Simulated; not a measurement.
**H_i (bond centre, by P) (0) in a 54-atom cell of GaP (F-43m)**

Aim: the structure, spin and electronic states of H_i (bond centre, by P) in GaP (F-43m) with charge 0. The model is a cell of 54 host atoms with 1 H put in.

Program: an electronic-structure code. Level of theory: plane-wave PAW DFT, r2SCAN and HSE06; relaxation and single points of a defect supercell. Results are calculated unless marked as measured.

Most raw output is cut from this account.

## (1) The starting structure

The cell holds 55 atoms: 27 Ga, 27 P and 1 H. Cell: a = 11.565 Å, b = 11.565 Å, c = 11.565 Å, α = 60.0°, β = 60.0°, γ = 60.0°. It derives from GaP (space group F-43m). Nearest the centre at fractional (0.625, 0.625, 0.292): H55 at 0.00 Å, Ga51 at 1.18 Å, P26 at 1.18 Å, P28 at 2.97 Å, Ga49 at 2.97 Å, P44 at 2.97 Å, P32 at 2.97 Å, Ga45 at 2.97 Å.

Coordinates:

```xyz
55
Lattice="0.0000 8.1774 8.1774 8.1774 0.0000 8.1774 8.1774 8.1774 0.0000" Properties=species:S:1:pos:R:3 pbc="T T T"
Ga    0.0000    0.0000    0.0000
P     4.0887    4.0887    4.0887
Ga    2.7258    2.7258    0.0000
P     6.8145    6.8145    4.0887
Ga    5.4517    5.4517    0.0000
P     9.5404    9.5404    4.0887
Ga    2.7258    0.0000    2.7258
P     6.8145    4.0887    6.8145
Ga    5.4516    2.7258    2.7258
P     9.5403    6.8145    6.8145
Ga    8.1774    5.4517    2.7258
P    12.2662    9.5404    6.8145
Ga    5.4517    0.0000    5.4517
P     9.5404    4.0887    9.5404
Ga    8.1774    2.7258    5.4517
P    12.2662    6.8145    9.5404
Ga   10.9033    5.4517    5.4517
P    14.9920    9.5404    9.5404
Ga    0.0000    2.7258    2.7258
P     4.0887    6.8145    6.8145
Ga    2.7258    5.4516    2.7258
P     6.8145    9.5403    6.8145
Ga    5.4517    8.1774    2.7258
P     9.5404   12.2662    6.8145
Ga    2.7258    2.7258    5.4516
P     6.8145    6.8145    9.5403
Ga    5.4516    5.4516    5.4516
P     9.5403    9.5403    9.5403
Ga    8.1774    8.1774    5.4516
P    12.2662   12.2662    9.5403
Ga    5.4517    2.7258    8.1774
P     9.5404    6.8145   12.2662
Ga    8.1774    5.4516    8.1774
P    12.2662    9.5403   12.2662
Ga   10.9033    8.1774    8.1774
P    14.9920   12.2662   12.2662
Ga    0.0000    5.4517    5.4517
P     4.0887    9.5404    9.5404
Ga    2.7258    8.1774    5.4517
P     6.8145   12.2662    9.5404
Ga    5.4517   10.9033    5.4517
P     9.5404   14.9920    9.5404
Ga    2.7258    5.4517    8.1774
P     6.8145    9.5404   12.2662
Ga    5.4516    8.1774    8.1774
P     9.5403   12.2662   12.2662
Ga    8.1774   10.9033    8.1774
P    12.2662   14.9920   12.2662
Ga    5.4517    5.4517   10.9033
P     9.5404    9.5404   14.9920
Ga    8.1774    8.1774   10.9033
P    12.2662   12.2662   14.9920
Ga   10.9033   10.9033   10.9033
P    14.9920   14.9920   14.9920
H     7.4960    7.4960   10.2218
```

Known beforehand: the electronic dielectric constant, 10.68, and the static one, 12.72, computed on the host (DFPT, PBEsol).

The cell's shortest repeat is 11.6 Å.

The total moment is held at 1 μB.

## (2) Relaxation, r2SCAN

Random displacements of about 0.05 Å break the site symmetry at the start, so that the relaxation can reach a distorted minimum if there is one. Forces are taken on a 2×2×2 shifted mesh. The electron count is odd, so at least one spin is unpaired; this run locks the moment at 1 μB.

q0_M1.relax/input.yaml reads:

```yaml
crystal:
  lattice:
    - [0.0, 2.7258125, 2.7258125]
    - [2.7258125, 0.0, 2.7258125]
    - [2.7258125, 2.7258125, 0.0]
  atoms:
    - { symbol: Ga, position: [0.0, 0.0, 0.0] }
    - { symbol: P, position: [0.75, 0.75, 0.75] }
  supercell: [3, 3, 3]
  defects: [{ interstitial: { symbol: H, position: [0.625, 0.625, 0.291667] } }]
basis:
  ecutwfc: 500
  xc_grid: 2
hamiltonian:
  xc: r2scan
  pseudopotentials: { kind: paw, paw: { folder: soft_1 } }
kpoints:
  mp_grid: { grid: [2, 2, 2], shift: [0.5, 0.5, 0.5] }
magnetization:
  spin_polarized: true
  initial_magnetization: 1
  spin_locking: { lock_magnetization: hard }
scf:
  occupations: { method: fixed }
  max_iter: 60
output:
  forces: true
  charged_corrections:
    epsilon: 10.68
    static_epsilon: 12.72
    defect_position: [0.625, 0.625, 0.291667]
relax:
  f_tol: 0.02
  max_steps: 60
  random_displacement: { amplitude: 0.05, seed: 173 }
checkpoint:
  write: "../q0_M1.relax.run"
  compress: false
  write_wavefunctions: true
  write_every: 100000
```

Started as:

```bash
dft run input.yaml --threads 32 --pin off --max-ram 84787MiB --backend cuda --events-out ev --progress --plain --runs-dir out --max-vram 78GiB
```

Wall time 21 s (1 × NVIDIA GB200 with 32 threads of Arm Neoverse V2, shared host); peak memory 5 GiB.

Relaxation path:

```tsv
step	energy less that of the first step (eV)	largest force component (eV/Å)
1	0.0000	8.6987
2	-3.6673	4.3846
3	-5.3103	1.4052
4	-5.6655	0.4956
5	-5.7182	0.1253
6	-5.7257	0.0724
7	-5.7266	0.0093
```

The atoms that moved most (Å, from the sites as typed, ahead of the random displacement, the mean shift of all atoms taken out):

```tsv
atom	dx	dy	dz	length
P26	-0.311	-0.311	-0.311	0.539
Ga51	0.197	0.197	0.197	0.341
H55	-0.088	-0.089	-0.091	0.155
Ga33	0.020	-0.063	-0.064	0.092
Ga45	-0.063	0.020	-0.063	0.091
Ga49	-0.062	-0.063	0.021	0.091
P28	0.043	0.043	-0.001	0.061
P32	0.042	-0.001	0.043	0.060
```

The largest force component ends at 0.0093 eV/Å, within the tolerance of 0.02 eV/Å. The energy fell by 5.73 eV, counted from the randomly displaced start.

Neighbours of H55 at the end:

```tsv
atom	distance (Å)
P26	1.564
Ga51	1.676
Ga33	2.961
Ga45	2.962
Ga49	2.963
P28	3.133
P32	3.134
P44	3.135
```

## (3) Levels and charges at this geometry

This run also reports how far each state near the gap is spread, and the spin density at the nuclei.

q0_M1.semi/input.yaml reads:

```yaml
crystal:
  checkpoint: "../q0_M1.relax.run"
  host: checkpoint
basis:
  ecutwfc: 500
  xc_grid: 2
hamiltonian:
  xc: r2scan
  pseudopotentials: { kind: paw, paw: { folder: soft_1 } }
kpoints:
  mp_grid: { grid: [2, 2, 2], shift: [0.5, 0.5, 0.5] }
magnetization:
  spin_polarized: true
  initial_magnetization: 1
  spin_locking: { lock_magnetization: hard }
scf:
  occupations: { method: fixed }
  max_iter: 60
output:
  forces: true
  charged_corrections:
    epsilon: 10.68
    static_epsilon: 12.72
    defect_position: [0.625, 0.625, 0.291667]
  eigenvalues: true
  eigenstates: { localisation: true }
  efg: {}
checkpoint:
  read: "../q0_M1.relax.run"
  write: "../q0_M1.semi.run"
  compress: false
  write_wavefunctions: false
  write_every: 100000
```

Elapsed: 8.7 s, on 1 × NVIDIA GB200 with 32 threads; peak memory 3.1 GiB.

From eigenstates.tsv, first k-point; energies on the run's zero. The participation number counts the atoms that a state is spread over, of 55; bands count from 0.

```tsv
spin	band	energy (eV)	occupation	participation	largest share on	share
down	237	5.923	1.00	39.8	P14	0.04
down	238	5.971	1.00	46.1	P6	0.03
down	239	6.180	1.00	44.5	P8	0.03
down	240	6.180	1.00	44.5	P20	0.03
down	241	6.751	1.00	42.9	P8	0.03
down	242	6.751	1.00	42.9	P30	0.03
down	243	8.730	0.00	23.0	P26	0.14
down	244	8.959	0.00	52.4	Ga5	0.03
down	245	9.037	0.00	53.8	Ga1	0.02
down	246	9.037	0.00	53.8	Ga23	0.02
down	247	9.130	0.00	34.5	Ga51	0.09
up	238	5.955	1.00	45.1	P6	0.03
up	239	6.164	1.00	44.6	P16	0.03
up	240	6.164	1.00	44.6	P20	0.03
up	241	6.736	1.00	42.8	P8	0.03
up	242	6.736	1.00	42.8	P30	0.03
up	243	8.154	1.00	9.2	P26	0.26
up	244	8.903	0.00	44.5	Ga51	0.07
up	245	9.026	0.00	49.6	Ga51	0.04
up	246	9.028	0.00	54.0	Ga1	0.02
up	247	9.028	0.00	53.9	Ga43	0.02
up	248	9.281	0.00	50.4	Ga51	0.04
```

Under r2SCAN at the first k-point of a 2×2×2 shifted mesh, the highest filled state is spin up, spread over 9 of 55 atoms, and the lowest empty one, 0.58 eV above it, is spin down, spread over 23 of 55 atoms.

The largest moments in the atoms' spheres: P26 0.06, H55 0.03, Ga51 0.02, P28 0.01, P32 0.01, P44 0.01 μB.

Contact couplings A = (2/3) μ0 ge μB gN μN ρs / (2S h), for each element's most abundant magnetic isotope:

```tsv
atom	isotope	distance from the centre (Å)	contact spin density (e/Å³)	A (MHz)
Ga51	69Ga	1.52	5.96	950.8
P26	31P	1.72	1.07	287.7
Ga53	69Ga	4.89	0.726	115.7
Ga39	69Ga	4.88	0.723	115.2
Ga15	69Ga	4.88	0.720	114.7
Ga49	69Ga	3.06	0.485	77.3
Ga45	69Ga	3.07	0.484	77.2
Ga33	69Ga	3.06	0.484	77.1
P30	31P	4.90	0.284	76.3
P20	31P	4.90	0.284	76.3
```

## (4) Single point, HSE06

Exact exchange opens the gap and lessens the self-interaction that spreads bound carriers; this run is a single point, since a relaxation would cost many times more. This run also reports how far each state near the gap is spread, and the spin density at the nuclei.

q0_M1.hybm/input.yaml, as its differences from q0_M1.semi/input.yaml of step 3:

```diff
@@ -4,6 +4,6 @@
 basis:
-  ecutwfc: 500
+  ecutwfc: 420
   xc_grid: 2
 hamiltonian:
-  xc: r2scan
+  xc: hse06
   pseudopotentials: { kind: paw, paw: { folder: soft_1 } }
@@ -28,4 +28,3 @@
 checkpoint:
-  read: "../q0_M1.relax.run"
-  write: "../q0_M1.semi.run"
+  write: "../q0_M1.hybm.run"
   compress: false
```

Run time: 50 s. Hardware: 1 × NVIDIA GB200 with 32 threads; peak memory 5.2 GiB.

Under HSE06 at a 2×2×2 shifted mesh the largest force component on this structure is 0.03 eV/Å.

Under HSE06 at the first k-point of a 2×2×2 shifted mesh, the highest filled state is spin up, spread over 8 of 55 atoms, and the lowest empty one, 0.89 eV above it, is spin down, spread over 25 of 55 atoms.

The largest moments in the atoms' spheres: P26 0.07, H55 0.03, Ga51 0.02, P28 0.01, P32 0.01, P44 0.01 μB.

Contact couplings A = (2/3) μ0 ge μB gN μN ρs / (2S h), for each element's most abundant magnetic isotope:

```tsv
atom	isotope	distance from the centre (Å)	contact spin density (e/Å³)	A (MHz)
Ga51	69Ga	1.52	6.09	970.6
P26	31P	1.72	0.934	250.7
Ga53	69Ga	4.89	0.664	105.9
Ga39	69Ga	4.88	0.661	105.4
Ga15	69Ga	4.88	0.659	105.0
```

From the caveats of place-levels on the HSE06 run of this state at a 2×2×2 shifted mesh, each cut to its opening words:

- charge 0 (1 μB): flagged: stability check not made

## (5) What came out

| Item | Value |
| --- | --- |
| charge | 0 |
| total moment | 1.00 μB, locked in the input |
| energy gained in the first finished relaxation of this state as set up | 5.73 eV, from the start as set up |
| largest displacement from the places given at the start (r2SCAN) | 0.54 Å |
| neighbours of H55 (r2SCAN) | P 1.56, Ga 1.68, Ga 2.96, Ga 2.96, Ga 2.96, P 3.13, P 3.13, P 3.13 Å |
| highest filled state at the first k-point (r2SCAN, 2×2×2 shifted mesh) | spin up, spread over 9 of 55 atoms |
| lowest empty state at the first k-point (r2SCAN, 2×2×2 shifted mesh) | 0.58 eV above it, spin down, spread over 23 of 55 atoms |
| largest moment in an atom's sphere (r2SCAN, 2×2×2 shifted mesh) | 0.06 μB on P26, 1.7 Å from the centre |
| largest contact hyperfine coupling (r2SCAN, 2×2×2 shifted mesh) | 951 MHz (69Ga, Ga51) |
| highest filled state at the first k-point (HSE06, 2×2×2 shifted mesh) | spin up, spread over 8 of 55 atoms |
| lowest empty state at the first k-point (HSE06, 2×2×2 shifted mesh) | 0.89 eV above it, spin down, spread over 25 of 55 atoms |
| largest moment in an atom's sphere (HSE06, 2×2×2 shifted mesh) | 0.07 μB on P26, 1.7 Å from the centre |
| largest contact hyperfine coupling (HSE06, 2×2×2 shifted mesh) | 971 MHz (69Ga, Ga51) |

**Reading.** At charge 0 the cell relaxes by 5.73 eV from its start (a figure that depends in part on that start) in its first finished relaxation; after the last one (r2SCAN) atoms stand up to 0.54 Å from the places given at the start; at the first k-point (r2SCAN, 2×2×2 shifted mesh) the highest filled state is spread over 9 of 55 atoms and the lowest empty one lies 0.58 eV above it. place-levels (HSE06) holds charge 0 at 1 μB, and puts (+1/0) at 1.86 eV and (0/−1) at 2.09 eV above the valence top, with a gap of 2.29 eV. The energy fell by 5.727 eV from the randomly displaced start; against the sites as typed, P26 ends farthest off, by 0.54 Å, once the mean shift is taken out. Limits (r2SCAN results): r2SCAN makes the gap too small and tends to spread out bound carriers.

[Logs are printed without paths, hosts, clocks, repeated set-up lines and the standing remarks that a program may print on its own settings, such as how far it seeks lower states.]

[Hosts, paths, dates, database ids (printed as entryN), source tags and the programs' standing remarks are cut or masked in the printed files.]

[A defect's name tells the site on which it was built; relaxed atoms can leave that site.]

[For some hosts the program warned that the k-mesh of the response run may be too coarse for force constants and the static dielectric constant; such warnings are not shown here.]
